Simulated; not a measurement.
## Charge state +1 of V_P in BP (F-43m)

Aim: the structure, spin and electronic states of V_P in BP (F-43m) with charge +1. The model is a cell of 54 host atoms with 1 P taken out.

Main program and level: unnamed code; plane-wave PAW DFT, r2SCAN; relaxation and single points of a defect supercell at fixed charge in a uniform background.

**1. Starting point**

The cell holds 53 atoms: 27 B and 26 P. Cell: a = 9.479 Å, b = 9.479 Å, c = 9.479 Å, α = 60.0°, β = 60.0°, γ = 60.0°. It derives from BP (space group F-43m). Nearest the centre at fractional (0.250, 0.583, 0.583): B34 at 1.93 Å, B28 at 1.93 Å, B16 at 1.93 Å, B32 at 1.93 Å, P15 at 3.16 Å, P25 at 3.16 Å, P21 at 3.16 Å, P6 at 3.16 Å. The cell carries charge +1.

The host's dielectric constants go in as inputs: 9.31 for the electrons alone, 9.42 with the ions, computed on the host (DFPT, PBEsol, on the r2SCAN cell), and a cell off the functional's own equilibrium shifts the ionic part.

The relaxed host is scaled by −1.5 % along all axes; the dielectric constants are those of the unstrained host.

The cell's shortest repeat is 9.5 Å.

**2. Geometry, r2SCAN**

Each atom starts 0.05 Å or so off its site in a random direction: a symmetric start keeps its symmetry, and would miss off-centre moves and Jahn–Teller distortions. Forces are taken on a 2×2×2 shifted mesh. The cell holds 1 electron fewer than the neutral one, with a uniform background that keeps it neutral on the whole.

qp1.relax/input.yaml

```yaml
crystal:
  lattice:
    - [0.0, 6.70248788, 6.70248788]
    - [6.70248788, 0.0, 6.70248788]
    - [6.70248788, 6.70248788, 0.0]
  atoms:
    - { symbol: B, position: [0.0, 0.0, 0.0] }
    - { symbol: P, position: [0.25, 0.25, 0.25] }
    - { symbol: B, position: [0.0, 0.0, 0.33333333] }
    - { symbol: P, position: [0.25, 0.25, 0.58333333] }
    - { symbol: B, position: [0.0, 0.0, 0.66666667] }
    - { symbol: P, position: [0.25, 0.25, 0.91666667] }
    - { symbol: B, position: [0.0, 0.33333333, 0.0] }
    - { symbol: P, position: [0.25, 0.58333333, 0.25] }
    - { symbol: B, position: [0.0, 0.33333333, 0.33333333] }
    - { symbol: B, position: [0.0, 0.33333333, 0.66666667] }
    - { symbol: P, position: [0.25, 0.58333333, 0.91666667] }
    - { symbol: B, position: [0.0, 0.66666667, 0.0] }
    - { symbol: P, position: [0.25, 0.91666667, 0.25] }
    - { symbol: B, position: [0.0, 0.66666667, 0.33333333] }
    - { symbol: P, position: [0.25, 0.91666667, 0.58333333] }
    - { symbol: B, position: [0.0, 0.66666667, 0.66666667] }
    - { symbol: P, position: [0.25, 0.91666667, 0.91666667] }
    - { symbol: B, position: [0.33333333, 0.0, 0.0] }
    - { symbol: P, position: [0.58333333, 0.25, 0.25] }
    - { symbol: B, position: [0.33333333, 0.0, 0.33333333] }
    - { symbol: P, position: [0.58333333, 0.25, 0.58333333] }
    - { symbol: B, position: [0.33333333, 0.0, 0.66666667] }
    - { symbol: P, position: [0.58333333, 0.25, 0.91666667] }
    - { symbol: B, position: [0.33333333, 0.33333333, 0.0] }
    - { symbol: P, position: [0.58333333, 0.58333333, 0.25] }
    - { symbol: B, position: [0.33333333, 0.33333333, 0.33333333] }
    - { symbol: P, position: [0.58333333, 0.58333333, 0.58333333] }
    - { symbol: B, position: [0.33333333, 0.33333333, 0.66666667] }
    - { symbol: P, position: [0.58333333, 0.58333333, 0.91666667] }
    - { symbol: B, position: [0.33333333, 0.66666667, 0.0] }
    - { symbol: P, position: [0.58333333, 0.91666667, 0.25] }
    - { symbol: B, position: [0.33333333, 0.66666667, 0.33333333] }
    - { symbol: P, position: [0.58333333, 0.91666667, 0.58333333] }
    - { symbol: B, position: [0.33333333, 0.66666667, 0.66666667] }
    - { symbol: P, position: [0.58333333, 0.91666667, 0.91666667] }
    - { symbol: B, position: [0.66666667, 0.0, 0.0] }
    - { symbol: P, position: [0.91666667, 0.25, 0.25] }
    - { symbol: B, position: [0.66666667, 0.0, 0.33333333] }
    - { symbol: P, position: [0.91666667, 0.25, 0.58333333] }
    - { symbol: B, position: [0.66666667, 0.0, 0.66666667] }
    - { symbol: P, position: [0.91666667, 0.25, 0.91666667] }
    - { symbol: B, position: [0.66666667, 0.33333333, 0.0] }
    - { symbol: P, position: [0.91666667, 0.58333333, 0.25] }
    - { symbol: B, position: [0.66666667, 0.33333333, 0.33333333] }
    - { symbol: P, position: [0.91666667, 0.58333333, 0.58333333] }
    - { symbol: B, position: [0.66666667, 0.33333333, 0.66666667] }
    - { symbol: P, position: [0.91666667, 0.58333333, 0.91666667] }
    - { symbol: B, position: [0.66666667, 0.66666667, 0.0] }
    - { symbol: P, position: [0.91666667, 0.91666667, 0.25] }
    - { symbol: B, position: [0.66666667, 0.66666667, 0.33333333] }
    - { symbol: P, position: [0.91666667, 0.91666667, 0.58333333] }
    - { symbol: B, position: [0.66666667, 0.66666667, 0.66666667] }
    - { symbol: P, position: [0.91666667, 0.91666667, 0.91666667] }
  host:
    repeats: [3, 3, 3]
    atoms:
      - { symbol: B, position: [0.0, 0.0, 0.0] }
      - { symbol: P, position: [0.75, 0.75, 0.75] }
total_charge: 1
basis:
  ecutwfc: 500
  xc_grid: 2
hamiltonian:
  xc: r2scan
  pseudopotentials: { kind: paw, paw: { folder: soft_1 } }
kpoints:
  mp_grid: { grid: [2, 2, 2], shift: [0.5, 0.5, 0.5] }
scf:
  occupations: { method: fixed }
  max_iter: 60
output:
  forces: true
  charged_corrections:
    epsilon: 9.31
    static_epsilon: 9.42
    defect_position: [0.25, 0.583333, 0.583333]
relax:
  f_tol: 0.02
  max_steps: 80
  random_displacement: { amplitude: 0.05, seed: 743 }
checkpoint:
  write: "../qp1.relax.run"
  compress: false
  write_wavefunctions: true
  write_every: 100000
```

Command:

```console
$ dft run input.yaml --threads 4 --pin off --max-ram 7536MiB --backend cpu --events-out ev --progress --plain --runs-dir out
```

Numbers of over 12 decimals in the logs are rounded to 6 here.

What it wrote:

```text
[... repeated set-up lines and file paths are left out, and long positions are rounded to six places ...]
Engine: dft, aarch64-unknown-linux-gnu
Pseudopotentials: kind: paw
Pseudopotential: B, paw, valence charge 3, recommended cutoff 500 eV (meta_gga), soft_1/B.paw
Pseudopotential: P, paw, valence charge 5, recommended cutoff 500 eV (meta_gga), soft_1/P.paw
Functional definition: r2SCAN
  parameter k0 = 0.174
  parameter k1 = 0.065
  parameter a1 = 4.9479
  exchange = r2scan_x(k0 = k0, k1 = k1, a1 = a1)
  correlation = r2scan_c
Crystal: 53 atoms, lattice volume = 602.196 Å³
Basis set: ecut = 500 eV, 15353 PW (Γ), exchange–correlation on 144×144×144 points (8 copies of the dense FFT grid, shifted against one another)
Bands: 158, of which v1, the nominal top of the filled ones, is band 105 counted from 1 (104 counted from 0)
Symmetry: 1 space group operations
k-points: 4 of 8 (time reversal used)
Non-local potential: B, projectors of the file, l = 0: 2, l = 1: 2, l = 2: 1
Non-local potential: P, projectors of the file, l = 0: 2, l = 1: 2, l = 2: 1
PAW form: soft (Blöchl's): semilocal exchange-correlation on the pseudo side does not see the compensation charge
PAW frozen core: B, regenerated for the run's functional (the file was generated under x = pbe(κ = 0.804, μ = 0.219515), c = pbe(β = 0.066725))
PAW frozen core: P, regenerated for the run's functional (the file was generated under x = pbe(κ = 0.804, μ = 0.219515), c = pbe(β = 0.066725))
PAW one-centre angular grid: B, 302 points (default); XC on 223 of its mesh's 2233 points in the sphere
PAW one-centre angular grid: P, 302 points (default); XC on 160 Gauss nodes
Initial density: superposition of atomic densities (chi_scale 0.1, normalization cell, long waves kept (reshape's long-wave potential 0.02 eV rms))
Initial wavefunctions: pseudopotential atomic-orbital guess
Functional: x = r2scan, c = r2scan; τ floored in thin density (d = 2e-4 eV/Å³)
SCF iter   1: F=—  HF=-24004.686641 eV  |F-HF|=—  |Δ(HF+E_count)|=         —  Δρ=9.14e-2  dr2=5.41e1  dr2_τ=6.03e0  ethr=3.10e-3  ⟨swp⟩=5.0  Hψ=2233  notcnv=0  defer=197
preconditioner: auto → Resta (q_TF=auto, 2.289 Å⁻¹)  ε∞=4.5  [insulator: Δε(μ)=1.414 eV  Ē_g=11.802 eV  n_scr=112 (ndim 8)  ℏωp=21.9 eV  f_vac=0.000  ε∞_Penn≈4.5]
SCF iter   2: F=—  HF=-23994.562799 eV  |F-HF|=—  |Δ(HF+E_count)|=    1.01e1  Δρ=4.55e-2  dr2=1.20e1  dr2_τ=2.53e-1  ethr=3.10e-3  ⟨swp⟩=3.0  Hψ=1111  notcnv=0  defer=203
SCF iter   3: F=—  HF=-23993.208913 eV  |F-HF|=—  |Δ(HF+E_count)|=    1.35e0  Δρ=8.30e-3  dr2=4.50e-1  dr2_τ=1.89e-2  ethr=3.10e-3  ⟨swp⟩=2.0  Hψ=759  notcnv=0  defer=199
SCF iter   4: F=—  HF=-23993.250744 eV  |F-HF|=—  |Δ(HF+E_count)|=   4.18e-2  Δρ=1.63e-3  dr2=1.23e-2  dr2_τ=7.01e-4  ethr=2.14e-4  ⟨swp⟩=2.2  Hψ=834  notcnv=0  defer=204
SCF iter   5: F=—  HF=-23993.255667 eV  |F-HF|=—  |Δ(HF+E_count)|=   4.92e-3  Δρ=2.98e-4  dr2=1.12e-3  dr2_τ=5.65e-5  ethr=5.88e-6  ⟨swp⟩=3.0  Hψ=874  notcnv=0  defer=204
SCF iter   6: F=—  HF=-23993.255408 eV  |F-HF|=—  |Δ(HF+E_count)|=   2.58e-4  Δρ=7.15e-5  dr2=4.66e-5  dr2_τ=2.05e-6  ethr=5.31e-7  ⟨swp⟩=2.0  Hψ=822  notcnv=0  defer=204
SCF iter   7: F=-23993.255406 eV  HF=-23993.255407 eV  |F-HF|=3.16e-7  |Δ(HF+E_count)|=   1.79e-6  Δρ=1.73e-5  dr2=1.77e-6  dr2_τ=7.77e-8  ethr=4.76e-9  ⟨swp⟩=5.2  Hψ=2102  notcnv=0
SCF 1 converged in 7 iterations: F = -23993.255406 eV  dr2 = 1.77e-6
  greatest PAW one-centre occupation: 0.767 electrons in one spin orbital (limit 2), on the P atom at site 52 (counted from 0), in its partial waves of l = 0
relax step   1: F+E_penalty+E_count = -23993.25540633 eV  Δ(F+E_penalty+E_count) = +0.000e0 eV  max|allowed force component| = 2.243e0 eV/Å  Δτ_max = 0.0000 Å  (7 SCF iters, dr2 threshold 1.00e-5 eV, accepted)
[... the SCF cycles and remarks between the steps are left out from here to the last step ...]
relax step   2: F+E_penalty+E_count = -23994.85756036 eV  Δ(F+E_penalty+E_count) = -1.602e0 eV  max|allowed force component| = 1.060e0 eV/Å  Δτ_max = 0.1210 Å  (5 SCF iters, dr2 threshold 1.00e-4 eV, accepted)
relax step   3: F+E_penalty+E_count = -23995.22823757 eV  Δ(F+E_penalty+E_count) = -3.707e-1 eV  max|allowed force component| = 5.881e-2 eV/Å  Δτ_max = 0.0507 Å  (5 SCF iters, dr2 threshold 7.02e-5 eV, accepted)
SCF iter   1: F=—  HF=-23995.229928 eV  |F-HF|=—  |Δ(HF+E_count)|=         —  Δρ=4.77e-4  dr2=1.54e-3  dr2_τ=4.68e-4  ethr=1.03e-5  ⟨swp⟩=6.0  Hψ=1276  notcnv=0  defer=203
SCF iter   2: F=—  HF=-23995.230115 eV  |F-HF|=—  |Δ(HF+E_count)|=   1.87e-4  Δρ=2.45e-4  dr2=2.73e-4  dr2_τ=2.61e-6  ethr=7.34e-7  ⟨swp⟩=3.0  Hψ=997  notcnv=0  defer=204
SCF iter   3: F=—  HF=-23995.230101 eV  |F-HF|=—  |Δ(HF+E_count)|=   1.37e-5  Δρ=4.65e-5  dr2=8.39e-6  dr2_τ=3.98e-7  ethr=1.30e-7  ⟨swp⟩=2.0  Hψ=742  notcnv=0  defer=203
SCF iter   4: F=—  HF=-23995.229915 eV  |F-HF|=—  |Δ(HF+E_count)|=   1.86e-4  Δρ=8.85e-6  dr2=5.83e-7  dr2_τ=3.58e-8  ethr=3.99e-9  ⟨swp⟩=2.8  Hψ=827  notcnv=0  defer=203
SCF iter   5: F=-23995.229916 eV  HF=-23995.229916 eV  |F-HF|=7.73e-9  |Δ(HF+E_count)|=   1.64e-7  Δρ=2.78e-6  dr2=5.14e-8  dr2_τ=2.22e-9  ethr=4.76e-11  ⟨swp⟩=5.8  Hψ=2085  notcnv=0
SCF 4 converged in 5 iterations: F = -23995.229916 eV  dr2 = 5.14e-8
relax step   4: F+E_penalty+E_count = -23995.22991564 eV  Δ(F+E_penalty+E_count) = -1.678e-3 eV  max|allowed force component| = 1.531e-2 eV/Å  Δτ_max = 0.0094 Å  (5 SCF iters, accepted)
NSCF: frozen V_eff on 4 k-points
the band table was solved once a step of the walk had ended and its energy, with any forces and stress, was formed, with the checks that follow a solve (3928 applications of the Hamiltonian). They found nothing against the state; [...]
iter 1 solved again at ethr=2.45e-11 eV; its pass at ethr=3.10e-3 eV (dr2=5.14e-8 eV) is discarded
SCF iter   1: F=—  HF=-23995.229916 eV  |F-HF|=—  |Δ(HF+E_count)|=         —  Δρ=2.78e-6  dr2=5.14e-8  dr2_τ=2.22e-9  ethr=2.45e-11  ⟨swp⟩=1.0  Hψ=1760  notcnv=0
SCF iter   2: F=-23995.229916 eV  HF=-23995.229916 eV  |F-HF|=1.03e-8  |Δ(HF+E_count)|=   1.29e-8  Δρ=1.66e-6  dr2=1.37e-8  dr2_τ=2.73e-10  ethr=2.45e-11  ⟨swp⟩=4.0  Hψ=1466  notcnv=0
SCF 5 converged in 2 iterations: F = -23995.229916 eV  dr2 = 1.37e-8
NSCF: frozen V_eff on 4 k-points
the band table was solved once a step of the walk had ended and its energy, with any forces and stress, was formed, with the checks that follow a solve (2416 applications of the Hamiltonian). They found nothing against the state; [...]
SCF converged after 2 iterations
Free energy (F): -23995.229916 eV
Harris-Foulkes:  -23995.229916 eV  (|F-HF|=1.03e-8)
Internal energy: -23995.229916 eV  (E = F + TS)
E sigma→0 (E₀):  -23995.229916 eV
Fermi energy:    8.997059 eV
--- Per-component energies (eV) ---
  E_band       = 518.203684
  E_kinetic    = 3215.835977
  E_local      = -1756.711445  (includes V_loc(G=0)·N_el)
  E_nonlocal   = 1023.674106
  E_hartree    = 528.068726
  E_xc         = -2675.257629
  E_vxc        = -2881.277321  (∫ρ·V_xc dr)
  E_paw        = -16867.972531  (= ΣΔE_a)
  E_vpaw       = -270.226903  (= ΣTr[D̂ρ^β])
  E_aug_tail   = 0.000008  (compensation charges beyond the density's cutoff)
  E_vtau       = 130.772056  (kinetic-family band-sum trace: ∫τ·v_τ [+ j·A + Jᵃ·Aᵃ] dr)
  E_ewald      = -7460.007288
  E_core_change = -2.859838  (= ΣΔE_core)
  E_smearing   = -0.000000  (= −TS)
  E_closure    = 0.000000  (closes the sum)
  E_deformation_potential = 16.596103  (in the stress; not in F)
  Σ components = -23995.229916   (vs F -23995.229916, Δ=0.00e0)
--- Forces (eV/Å), atoms counted from 1 ---
  atom   1  B      0.00584118    -0.00290169    -0.00019334
  atom   2  P     -0.00083496    -0.00201805     0.00276315
  [... 3 atoms left out ...]
  atom   6  P     -0.00472587    -0.00631334     0.00513754
  [... 4 atoms left out ...]
  atom  11  P     -0.00820757    -0.00576619    -0.00130880
  [... 1 atom left out ...]
  atom  13  P      0.00244216     0.01185483    -0.00019352
  [... 1 atom left out ...]
  atom  15  P     -0.00531537     0.00103478    -0.01037667
  atom  16  B      0.00622606    -0.01002807    -0.01024121
  [... 10 atoms left out ...]
  atom  27  P      0.00638207    -0.00745657    -0.01528738
  atom  28  B     -0.01176569     0.00641678    -0.00532799
  [... 3 atoms left out ...]
  atom  32  B     -0.00812684    -0.00431353     0.00735617
  [... 1 atom left out ...]
  atom  34  B      0.00908256     0.01135229     0.01377026
  [... 16 atoms left out ...]
  atom  51  P     -0.01070922     0.00849146    -0.00116135
  [... 2 atoms left out ...]
  max |Σ_I F_I| component: 1.44e-3 eV/Å
--- Charged-cell corrections in eV (Makov–Payne, q = +1.000 e, ε = 9.420) ---
  F (periodic)     = -23995.229916  (uncorrected; the corrections below are reported, never added to it)
  E_corr1          = +0.261415  (monopole, q²α_M/2εL)
  F Makov-Payne    = -23994.968500  (F + E_corr1; no measured alignment; for a localised charge, not one spread in a band: unchecked)
  no potential alignment in this run, which stands beside a crystal: run the host's input off dft write-host-input, and read the two finished runs by dft place-levels (neither reads a slab, a wire or a sheet, whose cell leaves a vacuum)
--- Band table (eV) ---
  k-point 0: bands = ["-6.9877", "-5.9375", "-5.2979", "-5.2977", [... 150 left out ...] "15.5725", "15.8194", "16.2404", "16.2407"]
  k-point 1: bands = ["-6.6394", "-6.2797", "-5.9204", "-5.6286", [... 150 left out ...] "15.9406", "15.9407", "16.0739", "16.1097"]
  [... further k-points left out ...]
--- Relaxed structure (4 steps of the walk, 4 accepted, 0 SCFs on fresh bases) ---
  F+E_penalty+E_count = -23995.22991564 eV   max|allowed force component| = 1.531e-2 eV/Å
  atoms:
    - { symbol: B, position: [-0.000676, -0.000142, 0.000102] }
    - { symbol: P, position: [0.249183, 0.249796, 0.250088] }
    [... 3 atoms left out ...]
    - { symbol: P, position: [0.247855, 0.253020, 0.916694] }
    [... 4 atoms left out ...]
    - { symbol: P, position: [0.247915, 0.581546, 0.916339] }
    [... 1 atom left out ...]
    - { symbol: P, position: [0.247879, 0.916420, 0.253189] }
    [... 1 atom left out ...]
    - { symbol: P, position: [0.247931, 0.916078, 0.581753] }
    - { symbol: B, position: [-0.016605, 0.671836, 0.672086] }
    [... 10 atoms left out ...]
    - { symbol: P, position: [0.582512, 0.581531, 0.581752] }
    - { symbol: B, position: [0.338235, 0.316937, 0.672121] }
    [... 3 atoms left out ...]
    - { symbol: B, position: [0.338269, 0.671852, 0.317131] }
    [... 1 atom left out ...]
    - { symbol: B, position: [0.337540, 0.671143, 0.671410] }
    [... 16 atoms left out ...]
    - { symbol: P, position: [0.919370, 0.916444, 0.581728] }
    [... 2 atoms left out ...]
```

It took 1.7 min on 4 threads of Arm Neoverse V2, shared host; peak memory 2.8 GiB.

Relaxation path:

```
step  energy less that of the first step (eV)  largest force component (eV/Å)
   1                                   0.0000                          2.2434
   2                                  -1.6022                          1.0598
   3                                  -1.9728                          0.0588
   4                                  -1.9745                          0.0153
```

The atoms that moved most (Å, from the sites as typed, ahead of the random displacement, the mean shift of all atoms taken out):

```
atom      dx      dy      dz  length
 B32  -0.072  -0.072   0.073   0.125
 B28  -0.072   0.073  -0.072   0.125
 B16   0.073  -0.072  -0.072   0.125
 B34   0.064   0.063   0.063   0.110
 P45  -0.023   0.012   0.012   0.029
  P8   0.012   0.012  -0.023   0.029
  P4   0.012  -0.023   0.012   0.029
 P15  -0.013  -0.021  -0.013   0.028
```

The largest force component ends at 0.0153 eV/Å, within the tolerance of 0.02 eV/Å. The energy fell by 1.97 eV, counted from the randomly displaced start.

Neighbours of the ideal centre at the end:

```csv
atom,distance (Å)
B34,2.039
B32,2.060
B28,2.062
B16,2.063
P27,3.136
P15,3.137
P11,3.138
P25,3.142
P21,3.143
P13,3.143
P6,3.145
P51,3.146
P8,3.146
P47,3.147
P4,3.147
P45,3.148
```

(Part 1 of 2 ends here.)

[Logs are printed without paths, hosts, clocks, repeated set-up lines and the standing remarks that a program may print on its own settings, such as how far it seeks lower states.]

[Hosts, paths, dates, database ids (printed as entryN), source tags and the programs' standing remarks are cut or masked in the printed files.]

[A defect's name tells the site on which it was built; relaxed atoms can leave that site.]

[For some hosts the program warned that the k-mesh of the response run may be too coarse for force constants and the static dielectric constant; such warnings are not shown here.]
